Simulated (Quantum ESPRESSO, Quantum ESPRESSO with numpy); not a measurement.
**SrHfO3: polar coupling, polarons and model mobilities**

Wanted: Fröhlich constants, polaron energies and a first estimate of mobilities in SrHfO3. The cell was relaxed beforehand at this level; its volume lies 2.7 % under that of the starting entry.

Main program and level: Quantum ESPRESSO 7.5; DFT PBEsol, scalar-relativistic, plane waves, GBRV ultrasoft pseudopotentials.

Most raw output is cut from this account.

**1. The structure**

Symmetry: P4mm, No. 99, tetragonal system. Conventional cell: a = 4.095 Å, b = 4.095 Å, c = 4.118 Å, α = 90.00°, β = 90.00°, γ = 90.00°. Nearest to Sr lie 12 O at 2.73 to 3.09 Å. Nearest to Hf lie 6 O at 2.02 to 2.10 Å. Nearest to O lie 2 Hf at 2.05 Å and 4 Sr at 2.73 to 3.09 Å. Nearest to O lie 2 Hf at 2.02 to 2.10 Å and 4 Sr at 2.90 Å. Farther neighbours and most contacts between anions are not listed.

Coordinates:

```cif
data_structure
_symmetry_space_group_name_H-M 'P4mm'
_symmetry_Int_Tables_number 99
_cell_length_a 4.0953
_cell_length_b 4.0953
_cell_length_c 4.1177
_cell_angle_alpha 90.000
_cell_angle_beta 90.000
_cell_angle_gamma 90.000
_cell_volume 69.06
loop_
_atom_site_label
_atom_site_type_symbol
_atom_site_symmetry_multiplicity
_atom_site_Wyckoff_symbol
_atom_site_fract_x
_atom_site_fract_y
_atom_site_fract_z
_atom_site_occupancy
Sr1 Sr 1 b 0.50000 0.50000 0.52799 1
Hf1 Hf 1 a 0.00000 0.00000 0.99555 1
O1 O 2 c 0.50000 0.00000 0.96750 1
O2 O 1 a 0.00000 0.00000 0.48546 1
```

**2. Ground state**

The self-consistent density of the unstrained cell, on which its band runs build.

File scf.in:

```
 &control
    calculation='scf',
    prefix='x',
    outdir='./tmp',
    pseudo_dir='./pseudo',
    tprnfor=.true.,
    tstress=.true.,
 /
 &system
    ibrav=0,
    nat=5,
    ntyp=3,
    ecutwfc=45.0,
    ecutrho=270.0,
    occupations='fixed',
    nbnd=22,
 /
 &electrons
    conv_thr=1.0d-12,
    mixing_beta=0.7,
    electron_maxstep=100,
 /
ATOMIC_SPECIES
 Sr     87.6200  Sr.upf
 Hf    178.4900  Hf.upf
 O      15.9990  O.upf
CELL_PARAMETERS angstrom
     4.095339992    0.000000000    0.000000000
     0.000000000    4.095339992    0.000000000
     0.000000000    0.000000000    4.117699578
ATOMIC_POSITIONS crystal
 Sr     0.500000000   0.500000000   0.527994514
 Hf     0.000000000   0.000000000   0.995553245
 O      0.500000000   0.000000000   0.967497038
 O      0.000000000   0.500000000   0.967497038
 O      0.000000000   0.000000000   0.485459165
K_POINTS automatic
 6 6 6 0 0 0
```

The run is started by

```
OMP_NUM_THREADS=1 mpirun -n 4 pw.x -nk 4 -in scf.in > scf.out
```

Run time: 23 s. Hardware: 4 MPI ranks of Arm Neoverse V1, shared host; peak memory 0.15 GiB; 91 s of CPU time.

This step gave:

| Property | Result |
| --- | --- |
| free energy | -4436.7341 eV |
| energy per atom | -887.3468 eV |
| volume per atom | 13.81 Å³ |
| pressure | 0.01667 GPa |
| gap on the ground-state mesh | 3.746 eV |

At this level the gap is 3.75 eV on the k-mesh of the self-consistent run, which can miss the band edges.

**3. Curvature at the band edges**

The curvature is taken from levels at small steps around each extremum, in 13 directions and at two step lengths.

File bands.in:

```
 &control
  verbosity = 'high'
    calculation='bands',
    prefix='x',
    outdir='./tmp',
    pseudo_dir='./pseudo',
 /
 &system
  nbnd = 31
    ibrav=0,
    nat=5,
    ntyp=3,
    ecutwfc=45.0,
    ecutrho=270.0,
    occupations='fixed',
 /
 &electrons
  diago_full_acc = .true.
  diago_thr_init = 1.0d-9
    conv_thr=1.0d-12,
    mixing_beta=0.7,
    electron_maxstep=100,
 /
ATOMIC_SPECIES
 Sr     87.6200  Sr.upf
 Hf    178.4900  Hf.upf
 O      15.9990  O.upf
CELL_PARAMETERS angstrom
     4.095339992    0.000000000    0.000000000
     0.000000000    4.095339992    0.000000000
     0.000000000    0.000000000    4.117699578
ATOMIC_POSITIONS crystal
 Sr     0.500000000   0.500000000   0.527994514
 Hf     0.000000000   0.000000000   0.995553245
 O      0.500000000   0.000000000   0.967497038
 O      0.000000000   0.500000000   0.967497038
 O      0.000000000   0.000000000   0.485459165
K_POINTS crystal
 159
   0.000000000  0.000000000  0.000000000 1
   0.005214349  0.000000000  0.000000000 1
   0.000000000  0.005214349  0.000000000 1
   0.000000000  0.000000000  0.005242818 1
   0.003687101  0.003687101  0.000000000 1
   0.003687101 -0.003687101  0.000000000 1
   0.003687101  0.000000000  0.003707232 1
   0.003687101  0.000000000 -0.003707232 1
      [... 151 more points cut here ...]
```

The run is started by

```
OMP_NUM_THREADS=1 mpirun -n 4 pw.x -nk 4 -in bands.in > bands.out
```

Run time: 35 s. Hardware: 4 MPI ranks; peak memory 0.11 GiB; 2.3 min of CPU time.

This step gave:

```yaml
gap: 3.746 eV
least_direct_gap_at_the_extrema: 4.027 eV
```

Principal masses from central differences at 0.008 and 0.03 1/Å; none where several bands meet, where no mass tensor could be fitted or where the gap at the point is too small for a parabola; 0.04 and 0.08 1/Å away from Γ, extrapolated to zero step, since the plane-wave count jumps with k. Band extrema:

| band | point | k1 | k2 | k3 | valleys in the zone | degeneracy | E - E_VBM (eV) | direct gap there (eV) | m1 (m_e) | m2 (m_e) | m3 (m_e) | DOS mass of one valley (m_e) | conductivity mass (m_e) | non-parabolicity (1/eV) |
| --- | --- | --- | --- | --- | --- | --- | --- | --- | --- | --- | --- | --- | --- | --- |
| conduction | Γ | 0 | 0 | 0 | 1 | 1 | 3.746 | 4.027 | 0.405 | 0.405 | 2.08 | 0.699 | 0.554 | - |
| valence | A | -0.5 | -0.5 | 0.5 | 1 | 2 | 0 | 6.28 | - | - | - | - | - | - |
| valence | Γ | 0 | 0 | 0 | 1 | 1 | -0.2807 | 4.027 | - | - | - | - | - | - |

The refined gap is 3.746 eV, within a few meV of the value on the ground-state mesh. Spin–orbit coupling is left out, and with these heavy atoms it can move the edges and change the masses.

**4. Linear response at Γ**

Polar scattering is set by the two dielectric constants and the longitudinal optical modes, which linear response at the zone centre gives.

File ph.in:

```
phonons
 &inputph
    prefix='x',
    outdir='./tmp',
    fildyn='g.dyn',
    tr2_ph=1.0d-16,
    epsil=.true.,
 /
0.000000000 0.000000000 0.000000000
```

scf.in is that of step 2.

The run is started by

```
OMP_NUM_THREADS=1 mpirun -n 4 ph.x -nk 4 -in ph.in > ph.out
```

The job ended after 14 min (4 MPI ranks; peak memory 0.16 GiB).

ε∞:

```
4.38 0.00 0.00
0.00 4.38 0.00
0.00 0.00 4.36
```

Born charge (rows field, columns displacement), before the sum rule (e), principal values of the symmetric part by kind of site:

| atom | atoms with these values | low | middle | high | mean |
| --- | --- | --- | --- | --- | --- |
| Sr1 | 1 | 2.52 | 2.58 | 2.58 | 2.56 |
| Hf2 | 1 | 5.63 | 5.67 | 5.67 | 5.65 |
| O3 | 2 | -4.55 | -1.88 | -1.82 | -2.75 |
| O5 | 1 | -4.51 | -1.83 | -1.83 | -2.73 |

In full for O5:

```
-1.83  0.00  0.00
 0.00 -1.83  0.00
 0.00  0.00 -4.51
```

Normalised displacements of the dynamical-matrix file; no sum rule. The modes at Γ (shares of kinetic energy by element, %):

| mode | frequency (cm⁻¹) | symmetry | Sr % | Hf % | O % |
| --- | --- | --- | --- | --- | --- |
| 1 | -3.2 | A_1 G_1 D_1 I+R | 28 | 57 | 15 |
| 2 | 5.7 | E G_5 D_5 I+R | 29 | 56 | 15 |
| 3 | 5.7 | E G_5 D_5 I+R | 29 | 56 | 15 |
| 4 | 39.0 | E G_5 D_5 I+R | 59 | 7 | 35 |
| 5 | 39.0 | E G_5 D_5 I+R | 59 | 7 | 35 |
| 6 | 74.6 | A_1 G_1 D_1 I+R | 64 | 9 | 27 |
| 7 | 149.4 | E G_5 D_5 I+R | 1 | 0 | 99 |
| 8 | 149.4 | E G_5 D_5 I+R | 1 | 0 | 99 |
| 9 | 163.5 | B_1 G_3 D_2 R | 0 | 0 | 100 |
| 10 | 194.2 | E G_5 D_5 I+R | 12 | 35 | 53 |
| 11 | 194.2 | E G_5 D_5 I+R | 12 | 35 | 53 |
| 12 | 203.7 | A_1 G_1 D_1 I+R | 8 | 32 | 60 |
| 13 | 592.9 | A_1 G_1 D_1 I+R | 0 | 2 | 98 |
| 14 | 595.3 | E G_5 D_5 I+R | 0 | 2 | 98 |
| 15 | 595.3 | E G_5 D_5 I+R | 0 | 2 | 98 |

Displacements in mode 5 (39.0 cm⁻¹), the largest set to 1:
```
Sr1  0.72 -0.33  0.00
Hf2 -0.17  0.08  0.00
O3  -0.40  0.33  0.00
O4  -0.71  0.18  0.00
O5  -1.00  0.46  0.00
```

Displacements in mode 12 (203.7 cm⁻¹), the largest set to 1:
```
Sr1  0.00  0.00 -0.23
Hf2  0.00  0.00  0.32
O3   0.00  0.00 -1.00
O4   0.00  0.00 -1.00
O5   0.00  0.00 -0.30
```

The principal values of the ε∞ are 4.36, 4.38 and 4.38. Mean Born charge (rows field, columns displacement), before the sum rule: Sr1 2.56, Hf2 5.65, O3 -2.75, O5 -2.73 e.

**5. Modes, infrared intensities and the static constant**

The dynamical matrix is diagonalised with the sum rule, and the modes' dipoles give the ionic part of the static constant.

File dynmat.in:

```
 &input
    fildyn='g.dyn',
    asr='simple',
    fileig='dynmat.eig',
    lperm=.true.,
 /
```

The run is started by

```
dynmat.x -in dynmat.in > dynmat.out
```

The job ended after 0.47 s (1 thread; peak memory 0.16 GiB).

Unit eigenvectors of the mass-weighted matrix after the sum rule; no LO-TO term. The modes at Γ (shares of kinetic energy by element, %):

| mode | frequency (cm⁻¹) | symmetry | Sr % | Hf % | O % |
| --- | --- | --- | --- | --- | --- |
| 1 | 0.0 | A_1 G_1 D_1 I+R | 28 | 57 | 15 |
| 2 | 0.0 | E G_5 D_5 I+R | 28 | 57 | 15 |
| 3 | 0.0 | E G_5 D_5 I+R | 28 | 57 | 15 |
| 4 | 38.8 | E G_5 D_5 I+R | 59 | 6 | 34 |
| 5 | 38.8 | E G_5 D_5 I+R | 59 | 6 | 34 |
| 6 | 74.6 | A_1 G_1 D_1 I+R | 64 | 9 | 27 |
| 7 | 149.3 | E G_5 D_5 I+R | 1 | 0 | 99 |
| 8 | 149.3 | E G_5 D_5 I+R | 1 | 0 | 99 |
| 9 | 163.5 | B_1 G_3 D_2 R | 0 | 0 | 100 |
| 10 | 194.2 | E G_5 D_5 I+R | 12 | 35 | 53 |
| 11 | 194.2 | E G_5 D_5 I+R | 12 | 35 | 53 |
| 12 | 203.7 | A_1 G_1 D_1 I+R | 8 | 32 | 60 |
| 13 | 592.9 | A_1 G_1 D_1 I+R | 0 | 2 | 98 |
| 14 | 595.2 | E G_5 D_5 I+R | 0 | 2 | 98 |
| 15 | 595.2 | E G_5 D_5 I+R | 0 | 2 | 98 |

Each mode apart, no LO-TO term. Infrared lines, with heights relative to the strongest:

| position (cm⁻¹) | lines merged | label | IR intensity, relative |
| --- | --- | --- | --- |
| 39 | 2 | E G_5 D_5 I+R | 50 |
| 75 | 1 | A_1 G_1 D_1 I+R | 20 |
| 149 | 2 | E G_5 D_5 I+R | 0.5 |
| 164 | 1 | B_1 G_3 D_2 R | 0.0 |
| 194 | 2 | E G_5 D_5 I+R | 68 |
| 204 | 1 | A_1 G_1 D_1 I+R | 38 |
| 593 | 1 | A_1 G_1 D_1 I+R | 49 |
| 595 | 2 | E G_5 D_5 I+R | 100 |

ε₀ (ions relaxed, fixed cell):

```
230.8   0.0   0.0
  0.0 230.8   0.0
  0.0   0.0  64.0
```

The highest mode in this list at Γ, 595.2 cm⁻¹, is mostly motion of O (98 % of the kinetic energy). The infrared spectrum is led by the line at 595 cm⁻¹ (E G_5 D_5 I+R), followed by 194 (E G_5 D_5 I+R) and 39 (E G_5 D_5 I+R).

**6. Zone-centre modes with the field of longitudinal waves**

File dynmat.in:

```
 &input
    fildyn='g.dyn',
    asr='simple',
    fileig='dynmat.eig',
    q(1)=1.0,
    q(2)=0.0,
    q(3)=0.0,
 /
```

The run is started by

```
dynmat.x -in dynmat.in > dynmat.out
```

The job ended after 0.45 s (1 thread; peak memory 0.16 GiB).

**7. Zone-centre modes with the field of longitudinal waves**

File dynmat.in:

```
 &input
    fildyn='g.dyn',
    asr='simple',
    fileig='dynmat.eig',
    q(1)=0.0,
    q(2)=0.0,
    q(3)=1.0,
 /
```

The run is started by

```
dynmat.x -in dynmat.in > dynmat.out
```

Run time: 0.45 s. Hardware: 1 thread; peak memory 0.16 GiB.

**8. Polaron and mobility models**

The masses and dielectric data now enter closed formulas: Feynman's polaron for polar coupling.

This step: DFT PBEsol, scalar-relativistic, plane waves, GBRV ultrasoft pseudopotentials (Quantum ESPRESSO with numpy post-processing).

This step gave:

- electron hydrogenic level: 0.246 meV, effective-mass donor or acceptor, conductivity mass and static constant
- electron bohr radius: 167 Å
- hole hydrogenic level: 0.812 meV, effective-mass donor or acceptor, conductivity mass and static constant
- hole bohr radius: 50.6 Å
- Wannier exciton binding: 303, 0.189 meV, with eps_inf and with eps_static

Isotropic Froehlich model, one effective LO mode; binding, v, w, mass and radius near 0 K, while the mobility takes v and w at 300 K. Polarons, by row:

| carrier | Froehlich alpha | alpha hw (meV) | Feynman binding energy (meV) | v | w | model mass v²/w² (band masses) | radius (Å) | Hellwarth mobility at 300 K (cm²/Vs) |
| --- | --- | --- | --- | --- | --- | --- | --- | --- |
| electron | 2.57 | 184 | 192 | 3.3 | 2.58 | 1.64 | 13.4 | 20.7 |
| hole | 5.64 | 404 | 450 | 4.41 | 1.91 | 5.32 | 3.64 | 1.2 |

Polar modes alone. Electron mobility, Hellwarth polaron against temperature:

| temperature (K) | electron mobility, Hellwarth polaron (cm²/Vs) |
| --- | --- |
| 100 | 2180 |
| 150 | 194 |
| 200 | 61.5 |
| 300 | 20.7 |
| 400 | 12.4 |
| 500 | 9.21 |
| 700 | 6.67 |

Polar modes alone. Table of hole mobility, Hellwarth polaron by temperature:

| temperature (K) | hole mobility, Hellwarth polaron (cm²/Vs) |
| --- | --- |
| 100 | 132 |
| 150 | 12.3 |
| 200 | 3.83 |
| 300 | 1.2 |
| 400 | 0.69 |
| 500 | 0.518 |
| 700 | 0.402 |

Formulas: α = (e²/4πε₀ħ)(1/ε∞ − 1/ε₀)√(m/2ħω) with the density-of-states mass of one valley; Feynman's variational v and w at temperature (Ōsaka), with Hellwarth's mobility on the conductivity mass; acoustic rate ∝ D² kT g(E)/C; Brooks–Herring impurities; elastic rates added at each energy, and the polar term solved with its in-scattering on Rode's ladder of energies E ± ħω; hydrogenic level 13.6 eV · m/ε₀² on the conductivity mass.

The models took:

| Item | Value |
| --- | --- |
| masses from | DFT PBEsol, scalar-relativistic, plane waves, GBRV ultrasoft pseudopotentials  |
| coupling from | DFT PBEsol, scalar-relativistic, plane waves, GBRV ultrasoft pseudopotentials  |
| ε∞ | 4.373  |
| ε static | 175.2  |
| LO energy | 71.63 meV, effective (Hellwarth-Biaggio B) |
| electron DOS mass | 0.699 m_e, one valley and band |
| electron conductivity mass | 0.554 m_e |
| electron valleys or bands | 1  |
| hole DOS mass | 3.36 m_e, one valley and band |
| hole conductivity mass | 1.83 m_e |
| hole valleys or bands | 2  |

**9. Summary of results**

```
electron polaron          : α = 2.57, binding 192 meV, Hellwarth mobility (polar modes) 20.7 cm²/Vs at 300 K
hole polaron              : α = 5.64, binding 450 meV, Hellwarth mobility (polar modes) 1.2 cm²/Vs at 300 K
electron hydrogenic level : 0.246 meV, effective-mass donor or acceptor, conductivity mass and static constant
electron bohr radius      : 167 Å
hole hydrogenic level     : 0.812 meV, effective-mass donor or acceptor, conductivity mass and static constant
hole bohr radius          : 50.6 Å
Wannier exciton binding   : 303, 0.189 meV, with eps_inf and with eps_static
```

Both carriers couple with intermediate strength. No relaxation-time mobility is given for the electron: no elastic constants were obtained for the acoustic part. No relaxation-time mobility is given for the hole: its polar coupling is too strong for a scattering picture. The continuum model cannot tell whether a carrier traps itself on a few atoms, as holes do in many halides and oxides. The polaron radius of the hole lies under the size of the cell, where the continuum picture fails. The masses differ strongly by direction, which one averaged mobility hides. These are closed-form models on parabolic, isotropic bands, good for trends. They leave out intervalley, optical deformation and piezoelectric scattering, so where polar coupling is weak the mobilities can be several times too high, for holes up to ten times. Semilocal functionals usually give gaps that are too small, and light masses that are too light along with them. Spin–orbit coupling is left out, which can shift and split bands of the heavier elements.

[Launcher and loader lines and one remark on files are left out of these logs.]

[Logs are printed without paths, hosts, clocks, repeated set-up lines and the standing remarks that a program may print on its own settings, such as how far it seeks lower states.]

[Hosts, paths, dates, database ids (printed as entryN), source tags and the programs' standing remarks are cut or masked in the printed files.]
